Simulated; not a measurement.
# CaHBr (layers cut from the bulk crystal): the gap up the ladder of methods

Aim: the gap of CaHBr (layers cut from the bulk crystal) at several levels of theory on one structure, with the time that each takes.

Main program and level: unnamed code; density functionals, hybrids and G0W0, plane waves, PAW.

## Step 1: The structure

The cell holds 6 atoms: 2 Br, 2 Ca and 2 H. Its edges and angles: a = 3.730 Å, b = 3.730 Å, c = 33.700 Å, α = 90.0°, β = 90.0°, γ = 90.0°. It derives from CaHBr. Vacuum lies along c.

The structure was relaxed with PBEsol-D3(BJ). At the settings of the band run the largest force is still 0.06 eV/Å. The runs that relaxed it are not among those shown. The default PAW set here is soft_2. Its files were made with PBE. The Coulomb interaction is cut off across the vacuum.

## Step 2: PBEsol on the 6×6×1 mesh

The cheap functional maps the bands first; the places of the edges decide which points the dearer methods must see.

This step: DFT, PBEsol, plane waves, PAW.

input.yaml reads:

```yaml
crystal:
  lattice:
    - [3.7301671325, 0.0, 0.0]
    - [0.0, 3.7301671325, 0.0]
    - [0.0, 0.0, 33.7]
  atoms:
    - { symbol: Br, position: [0.0, 0.5, 0.4221900662] }
    - { symbol: Ca, position: [0.5, 0.0, 0.4620996269] }
    - { symbol: H, position: [0.5, 0.5, 0.5] }
    - { symbol: H, position: [0.0, 0.0, 0.5] }
    - { symbol: Ca, position: [0.0, 0.5, 0.5379003731] }
    - { symbol: Br, position: [0.5, 0.0, 0.5778099338] }
  periodic: [true, true, false]
kpoints:
  mp_grid: { grid: [6, 6, 1] }
  band_path:
    path: [[0, 0, 0], [0.5, 0, 0], [0.5, 0.5, 0], [0, 0.5, 0], [0, 0, 0]]
    npoints: 10
hamiltonian:
  xc: pbesol
scf:
  occupations: { method: fermi_dirac, width: 0.02 }
  n_extra_bands: 6
output:
  eigenvalues: true
  forces: true
  stress: true
  write_density: true
  write_potential: true
  elf: true
  volumetric_format: npy
```

Started as:

```
dft run input.yaml --threads 8 --pin off --max-ram 17510MiB --backend cpu --events-out ev --progress --plain --runs-dir out
```

Numbers of over 12 decimals in the logs are rounded to 6 here.

Log:

```text
scf.n_extra_bands = 6 over 18 filled bands (N_el = 36.0): the run solves 24 bands
Engine: dft, aarch64-unknown-linux-gnu
Pseudopotentials: kind: paw
Pseudopotential: Br, paw, valence charge 7, recommended cutoff 420 eV (normal), Br.paw
Pseudopotential: Ca, paw, valence charge 10, recommended cutoff 420 eV (normal), Ca.paw
Pseudopotential: H, paw, valence charge 1, recommended cutoff 420 eV (normal), H.paw
Functional definition: PBEsol
  exchange = pbesol_x
  correlation = pbesol_c
Crystal: 6 atoms, lattice volume = 468.907 Å³
Basis set: ecut = 420 eV, 9161 PW (Γ), exchange–correlation on 50×50×480 points (8 copies of the dense FFT grid, shifted against one another)
Bands: 24, of which v1, the nominal top of the filled ones, is band 18 counted from 1 (17 counted from 0)
Symmetry: 16 space group operations
Space group: P4/nmm (ITA 129), of the structure as read, at distance tolerance 7.8e-5 Å
k-points: 10 of 36
Non-local potential: Br, projectors of the file, l = 0: 2, l = 1: 2, l = 2: 2
Non-local potential: Ca, projectors of the file, l = 0: 3, l = 1: 2, l = 2: 2
Non-local potential: H, projectors of the file, l = 0: 2, l = 1: 1
PAW form: soft (Blöchl's): semilocal exchange-correlation on the pseudo side does not see the compensation charge
PAW frozen core: Br, regenerated for the run's functional, and the local potential with it (the file was generated under x = pbe(κ = 0.804, μ = 0.219515), c = pbe(β = 0.066725))
PAW frozen core: Ca, regenerated for the run's functional, and the local potential with it (the file was generated under x = pbe(κ = 0.804, μ = 0.219515), c = pbe(β = 0.066725))
PAW one-centre angular grid: Br, 110 points (default); XC on 64 Gauss nodes
PAW one-centre angular grid: Ca, 110 points (default); XC on 64 Gauss nodes
PAW one-centre angular grid: H, 110 points (default); XC on 64 Gauss nodes
Initial density: superposition of atomic densities (neutral atoms: chi_scale 0, normalization atom), corrected by the library's trained network
Initial wavefunctions: pseudopotential atomic-orbital guess
Functional: x = pbesol(κ = 0.804, μ = 0.123457), c = pbesol(β = 0.046)
SCF iter   1: F=—  HF=-9099.881210 eV  |F-HF|=—  |Δ(HF+E_count)|=         —  Δρ=2.55e-3  dr2=2.62e-2  ethr=1.77e-3  ⟨swp⟩=23.9  Hψ=2861  notcnv=0
preconditioner: auto → Resta (q_TF=auto, 1.779 Å⁻¹)  ε∞=1.6  [insulator: Δε(μ)=3.979 eV  Ē_g=9.515 eV  σ=0.020 eV  W_gap=1.00  n_scr=46 (ndim 8)  ℏωp=7.7 eV  f_vac=0.733  D(μ)=0.00/eV (n_scr^D=0)  ε∞_Penn≈1.6  vacuum switching on, ρ_ref=6.6e-3 e/Å³]
SCF iter   2: F=—  HF=-9099.876762 eV  |F-HF|=—  |Δ(HF+E_count)|=   4.45e-3  Δρ=1.01e-3  dr2=3.53e-3  ethr=7.28e-5  ⟨swp⟩=3.3  Hψ=561  notcnv=0  defer=17
SCF iter   3: F=—  HF=-9099.876166 eV  |F-HF|=—  |Δ(HF+E_count)|=   5.96e-4  Δρ=1.83e-4  dr2=1.94e-4  ethr=9.81e-6  ⟨swp⟩=3.0  Hψ=475  notcnv=0  defer=17
SCF iter   4: F=—  HF=-9099.876181 eV  |F-HF|=—  |Δ(HF+E_count)|=   1.47e-5  Δρ=7.23e-5  dr2=1.54e-5  ethr=5.38e-7  ⟨swp⟩=3.0  Hψ=449  notcnv=0  defer=17
SCF iter   5: F=—  HF=-9099.875863 eV  |F-HF|=—  |Δ(HF+E_count)|=   3.18e-4  Δρ=2.31e-5  dr2=3.90e-6  ethr=4.29e-8  ⟨swp⟩=2.9  Hψ=428  notcnv=0  defer=17
SCF iter   6: F=—  HF=-9099.875864 eV  |F-HF|=—  |Δ(HF+E_count)|=   1.02e-6  Δρ=7.62e-6  dr2=3.89e-7  ethr=1.08e-8  ⟨swp⟩=2.9  Hψ=370  notcnv=0  defer=17
SCF iter   7: F=-9099.875864 eV  HF=-9099.875864 eV  |F-HF|=8.99e-10  |Δ(HF+E_count)|=   2.02e-7  Δρ=2.06e-6  dr2=2.87e-8  ethr=2.78e-10  ⟨swp⟩=23.4  Hψ=2537  notcnv=0
SCF 1 converged in 7 iterations: F = -9099.875864 eV  dr2 = 2.87e-8
[...]
NSCF: frozen V_eff on 41 k-points
SCF converged after 7 iterations
Free energy (F): -9099.875864 eV
Harris-Foulkes:  -9099.875864 eV  (|F-HF|=8.99e-10)
Internal energy: -9099.875864 eV  (E = F + TS)
E sigma→0 (E₀):  -9099.875864 eV
Fermi energy:    -4.726818 eV
--- Per-component energies (eV) ---
  E_band       = -708.350573
  E_kinetic    = 853.636552
  E_local      = -53806.929901  (includes V_loc(G=0)·N_el)
  E_nonlocal   = 273.144333
  E_hartree    = 26350.579968
  E_xc         = -815.355849
  E_vxc        = -575.212922  (∫ρ·V_xc dr)
  E_paw        = -6080.174028  (= ΣΔE_a)
  E_vpaw       = -154.130009  (= ΣTr[D̂ρ^β])
  E_aug_tail   = -0.002378  (compensation charges beyond the density's cutoff)
  E_ewald      = 24124.803308
  E_core_change = 0.422129  (= ΣΔE_core)
  E_smearing   = -0.000000  (= −TS)
  E_closure    = -0.000000  (closes the sum)
  Σ components = -9099.875864   (vs F -9099.875864, Δ=0.00e0)
--- Forces (eV/Å), atoms counted from 1 ---
  atom   1  Br     0.00000000     0.00000000    -0.05775279
  atom   2  Ca     0.00000000     0.00000000    -0.04367467
  atom   3  H     -0.00000000     0.00000000     0.00000000
  atom   4  H     -0.00000000     0.00000000    -0.00000000
  atom   5  Ca     0.00000000     0.00000000     0.04367467
  atom   6  Br     0.00000000     0.00000000     0.05775279
  max |Σ_I F_I| component: 6.94e-18 eV/Å
--- 2D stress c σ (N/m, compression-positive) ---
        1.114489       0.000000       0.000000
        0.000000       1.114489       0.000000
        0.000000       0.000000       0.000000
  P = ½ c Tr σ = 1.1145 N/m
--- Band table (eV; the first three rows and the last of 10) ---
  k-point 0: bands = [... 14 lower, -7.5240, -7.5240, -7.2860, -6.7729, -2.6968, -1.9632 (-1.9632°), -1.3209, -1.1286, ... 2 higher]
  k-point 1: bands = [... 14 lower, -7.5329, -7.5126, -7.1386, -6.7969, -2.2914, -1.9240, -1.5807 (-1.5807°), -1.3134 (-1.3134°), ... 2 higher]
  k-point 2: bands = [... 14 lower, -7.5195, -7.4997, -7.1385, -7.1340, -2.1457, -1.9410, -1.3956, -0.9668, ... 2 higher]
  k-point 9: bands = [... 14 lower, -8.1682, -8.1682, -7.6912, -7.6912, -2.1713, -2.1713, -0.4715, -0.4715, ... 2 higher]
  ° read free of the cell's end (the report's vacuum.weakly_bound_levels)
```

It took 2.8 s on 8 threads of Arm Neoverse V2, shared host; peak memory 0.99 GiB.

Numbers from this step:

| Quantity | Value |
| --- | --- |
| filled bands | 18 |
| gap | 4.062 eV |
| valence top at | k = (0.100, 0.000, 0.000) |
| conduction bottom at | Γ |
| least direct gap | 4.076 eV |
| cell height | 33.70 Å |
| thickness between outer atoms | 5.244 Å |
| ionisation potential (top face) | 6.759 eV |
| electron affinity (top face) | 2.697 eV |

The gap is indirect, with the least direct gap 0.014 eV higher.

## Step 3: PBEsol+SOC on the 6×6×1 mesh

The many-body steps leave out spin-orbit coupling, so its effect is taken from a two-component run, with twice the bands.

This step: DFT, PBEsol with spin-orbit coupling, plane waves, PAW.

input.yaml: that of step 2 with these lines changed.

```diff
@@ -21,4 +21,7 @@
 scf:
-  occupations: { method: fermi_dirac, width: 0.02 }
-  n_extra_bands: 6
+  occupations: { method: fixed }
+  n_extra_bands: 12
+magnetization:
+  noncollinear: true
+  spin_orbit: true
 output:
```

Log:

```text
[...]
non-collinear run that drives no moment, with spin-orbit: no starting moment large enough to seed its density (crystal.atoms[].spin), no starting occupations that ask for one, no magnetisation constraint and no magnetic field, so the semilocal B_xc is pinned to zero
Crystal: 6 atoms, lattice volume = 468.907 Å³
Basis set: ecut = 420 eV, 9161 PW (Γ), exchange–correlation on 50×50×480 points (8 copies of the dense FFT grid, shifted against one another)
Bands: 48, of which v1, the nominal top of the filled ones, is band 36 counted from 1 (35 counted from 0)
Symmetry: 16 space group operations + 16 with time reversal
[...]
k-points: 10 of 36
Projection manifold: j_resolved (fully-relativistic pseudo-atomic orbitals)
[...]
atom   4  H      0.00000000     0.00000000     0.00000000
  atom   5  Ca     0.00000000     0.00000000     0.04213830
  atom   6  Br     0.00000000     0.00000000     0.05916427
  max |Σ_I F_I| component: 6.94e-18 eV/Å
--- 2D stress c σ (N/m, compression-positive) ---
        1.119789       0.000000       0.000000
        0.000000       1.119789       0.000000
        0.000000       0.000000       0.000000
  P = ½ c Tr σ = 1.1198 N/m
--- Band table (eV; the first three rows and the last of 10) ---
  k-point 0: bands = [... 32 lower, -7.2063, -7.2063, -6.7714, -6.7714, -2.6952, -2.6952, -1.9615 (-1.9615°), -1.9615 (-1.9615°), ... 8 higher]
  k-point 1: bands = [... 32 lower, -7.0886, -7.0886, -6.7904, -6.7904, -2.2901, -2.2901, -1.9221, -1.9221, ... 8 higher]
  k-point 2: bands = [... 32 lower, -7.1268, -7.1268, -7.0856, -7.0856, -2.1443, -2.1443, -1.9396, -1.9396, ... 8 higher]
  k-point 9: bands = [... 32 lower, -7.6888, -7.6888, -7.6888, -7.6888, -2.1704, -2.1704, -2.1704, -2.1704, ... 8 higher]
  ° read free of the cell's end (the report's vacuum.weakly_bound_levels)
[key lines of the parts left out:]
SCF converged after 8 iterations
Magnetization: |M| = 0.0000 μB,  M = (+0.0000, +0.0000, +0.0000) μB
Free energy (F): -9100.647578 eV
Fermi energy:    -6.771361 eV
```

Wall time 27 s (8 threads); peak memory 2.6 GiB; 3.4 min of CPU time.

Numbers from this step:

```
filled bands                    : 36
gap                             : 4.058 eV
valence top at                  : k = (0.100, 0.000, 0.000)
conduction bottom at            : Γ
least direct gap                : 4.076 eV
cell height                     : 33.70 Å
thickness between outer atoms   : 5.244 Å
ionisation potential (top face) : 6.754 eV
electron affinity (top face)    : 2.695 eV
```

The gap is that of PBEsol.

## Step 4: r2SCAN on the 6×6×1 mesh

The meta-GGA depends on the orbitals through the kinetic-energy density, which usually opens the gap somewhat.

This step: DFT, r2SCAN, plane waves, PAW.

input.yaml, the sections that differ from step 3:

```yaml
kpoints:
  mp_grid: { grid: [6, 6, 1] }
  band_path:
    path:
      - [0.0, 0.0, 0.0]
      - [0.5, 0.0, 0.0]
      - [0.5, 0.5, 0.0]
      - [0.0, 0.5, 0.0]
      - [0.1, 0.0, 0.0]
    npoints: 1
hamiltonian:
  xc: r2scan
scf:
  occupations: { method: fixed }
  n_extra_bands: 6
# crystal, output: as in step 3
# magnetization: removed
```

Log:

```text
[...]
Crystal: 6 atoms, lattice volume = 468.907 Å³
Basis set: ecut = 500 eV, 11947 PW (Γ), exchange–correlation on 120×120×1000 points (64 copies of the dense FFT grid, shifted against one another)
Bands: 24, of which v1, the nominal top of the filled ones, is band 18 counted from 1 (17 counted from 0)
Symmetry: 16 space group operations
[...]
k-points: 10 of 36
[...]
k-point 1: bands = [... 14 lower, -7.8898, -7.8713, -7.5084, -7.1764, -1.9828, -1.6399 (-1.6399°), -1.1406 (-1.1406°), -1.0341 (-1.0341°), ... 2 higher]
  k-point 2: bands = [... 14 lower, -7.8721, -7.8545, -7.5223, -7.5150, -1.8649, -1.6352, -1.1174, -0.5500 (-0.5500°), ... 2 higher]
  k-point 9: bands = [... 14 lower, -8.4898, -8.4898, -8.1104, -8.1104, -1.8391, -1.8391, -0.1356, -0.1356, ... 2 higher]
  ° read free of the cell's end (the report's vacuum.weakly_bound_levels)
[key lines of the parts left out:]
SCF converged after 6 iterations
Free energy (F): -9270.017960 eV
Fermi energy:    -7.129129 eV
P = ½ c Tr σ = 2.6096 N/m
```

Elapsed: 4.3 s, on 8 threads; peak memory 1.8 GiB; 30 s of CPU time.

This step gave:

| Item | Value |
| --- | --- |
| gap | 4.736 eV |
| valence top at | k = (0.100, 0.000, 0.000) |
| conduction bottom at | Γ |
| least direct gap | 4.738 eV |
| ionisation potential (top face) | 7.127 eV |
| electron affinity (top face) | 2.391 eV |

The gap stands +0.67 eV against PBEsol.

## Step 5: HSE06 on the 4×4×1 mesh

HSE06 mixes in a quarter of exact exchange at short range. Exchange couples all pairs of k points, which makes a full band path dear, so levels are read on the mesh and at chosen points.

This step: DFT, HSE06, plane waves, PAW.

input.yaml: that of step 4 with these lines changed.

```diff
@@ -14,3 +14,3 @@
 kpoints:
-  mp_grid: { grid: [6, 6, 1] }
+  mp_grid: { grid: [4, 4, 1] }
   band_path:
@@ -24,3 +24,3 @@
 hamiltonian:
-  xc: r2scan
+  xc: hse06
 scf:
@@ -28,9 +28,4 @@
   n_extra_bands: 6
+  convergence: { dr2_threshold: 1.0e-10 }
 output:
   eigenvalues: true
-  forces: true
-  stress: true
-  write_density: true
-  write_potential: true
-  elf: true
-  volumetric_format: npy
```

Log:

```text
[...]
davidson cushion auto → on  (no smearing: the cushion is to keep the highest requested band from converging to the state above it; pin scf.eigensolver.cushion to override)
Crystal: 6 atoms, lattice volume = 468.907 Å³
Basis set: ecut = 420 eV, 9161 PW (Γ)
Bands: 24, of which v1, the nominal top of the filled ones, is band 18 counted from 1 (17 counted from 0)
Symmetry: 16 space group operations
[...]
k-points: 6 of 16
[...]
k-point 0: bands = [... 14 lower, -8.3497, -8.3497, -8.1206, -7.5267, -2.0790, -1.4898, -0.7756, -0.6964, ... 2 higher]
  k-point 1: bands = [... 14 lower, -8.3411, -8.3220, -7.9622, -7.7615, -1.4336, -1.4187, -0.6761, -0.6464, ... 2 higher]
  k-point 2: bands = [... 14 lower, -8.3108, -8.3108, -8.1186, -8.1186, -1.4224, -1.4224, -0.1725, -0.1725, ... 2 higher]
  k-point 5: bands = [... 14 lower, -9.0026, -9.0026, -8.6589, -8.6589, -1.6290, -1.6290, 0.1095, 0.1095, ... 2 higher]
  the weakly bound empty levels are not read free of the cell's end (exact_exchange)
[key lines of the parts left out:]
Free energy (F): -9245.612407 eV
Fermi energy:    -7.526708 eV
```

The job ended after 35 s (8 threads; peak memory 5.3 GiB).

This step gave:

```yaml
gap: 5.448 eV
valence_top_at: Γ
conduction_bottom_at: Γ
least_direct_gap: 5.448 eV
ionisation_potential_top_face: 7.527 eV
electron_affinity_top_face: 2.079 eV
```

The gap stands +1.39 eV against PBEsol.

## Step 6: PBE0 on the 4×4×1 mesh

PBE0 differs from HSE06 by long-range exchange, so the pair shows what that tail is worth.

This step: DFT, PBE0, plane waves, PAW.

input.yaml: that of step 5 with these lines changed.

```diff
@@ -24,3 +24,3 @@
 hamiltonian:
-  xc: hse06
+  xc: pbe0
 scf:
@@ -28,3 +28,2 @@
   n_extra_bands: 6
-  convergence: { dr2_threshold: 1.0e-10 }
 output:
```

Log:

```text
[...]
Crystal: 6 atoms, lattice volume = 468.907 Å³
Basis set: ecut = 420 eV, 9161 PW (Γ)
Bands: 24, of which v1, the nominal top of the filled ones, is band 18 counted from 1 (17 counted from 0)
Symmetry: 16 space group operations
[...]
k-points: 6 of 16
[...]
SCF iter   1: F=—  HF=-9239.777787 eV  |F-HF|=—  |Δ(HF+E_count)|=         —  Δρ=9.16e-4  dr2=4.92e-3  ethr=1.77e-3  ⟨swp⟩=14.0  Hψ=930  notcnv=0
[...]
k-point 0: bands = [... 14 lower, -8.7360, -8.7360, -8.5115, -7.9135, -1.7211, -1.1596, -0.4726, -0.3293, ... 2 higher]
  k-point 1: bands = [... 14 lower, -8.7267, -8.7071, -8.3495, -8.1521, -1.0684, -1.0579, -0.3297, -0.2729, ... 2 higher]
  k-point 2: bands = [... 14 lower, -8.6957, -8.6957, -8.5098, -8.5098, -1.0571, -1.0571, 0.2049, 0.2049, ... 2 higher]
  k-point 5: bands = [... 14 lower, -9.4013, -9.4013, -9.0651, -9.0651, -1.2698, -1.2698, 0.4767, 0.4767, ... 2 higher]
  the weakly bound empty levels are not read free of the cell's end (exact_exchange)
[key lines of the parts left out:]
Free energy (F): -9245.945771 eV
Fermi energy:    -7.913473 eV
```

It took 36 s on 8 threads; peak memory 5.3 GiB.

Numbers from this step:

```yaml
gap: 6.192 eV
valence_top_at: Γ
conduction_bottom_at: Γ
least_direct_gap: 6.192 eV
ionisation_potential_top_face: 7.913 eV
electron_affinity_top_face: 1.721 eV
```

The gap stands +2.13 eV against PBEsol.

[end of part 1 of 2]

[Paths, hosts, dates, memory and timing lines, banners, echoed tables and standing remarks are left out of the program output.]

[Logs are printed without paths, hosts, clocks, repeated set-up lines and the standing remarks that a program may print on its own settings, such as how far it seeks lower states.]

[Runs of the session that timed out or met a known fault of the program may be left out.]

[Cells called generated may have been cut or substituted from an entry of the Crystallography Open Database or the Materials Project.]

[Hosts, paths, dates, database ids (printed as entryN), source tags and the programs' standing remarks are cut or masked in the printed files.]
